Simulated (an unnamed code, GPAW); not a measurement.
# From spin parameters to the magnetic ion

A crystal has the composition ZnM2Se4, where M is a 3d element. A calculation (PBE+U, spin-orbit coupling in second variation, the unnamed code) gives:

```
S                                : 3/2
g, averaged over the cell's ions : 1.9954 (isotropic)
moment in its sphere             : 3.06 μB
```

**Question.** Which ion is it, and why?

The crystal is ZnCr2Se4, space group Fd-3m. The spin sits on Cr, with 6 Se at 2.51 Å round it. With the usual charges of the other elements M must be +3. High-spin ions of that charge with S = 3/2 are d3 and d7, Cr and Ni; the sign of the g shift picks Cr³⁺ d³. Low-spin ions are left aside. The shift is negative: in a shell less than half full the orbital moment opposes the spin.

Measured cost: 2.4 min on 4 threads of Arm Neoverse V2, shared host (unnamed code, SCF and magnetic anisotropy, PBE+U, spin-polarised, ZnCr2Se4, 14 atoms, k-mesh 3×3×3, cutoff 420 eV).

[Logs are printed without paths, hosts, clocks, repeated set-up lines and the standing remarks that a program may print on its own settings, such as how far it seeks lower states.]

[Hosts, paths, dates, database ids (printed as entryN), source tags and the programs' standing remarks are cut or masked in the printed files.]
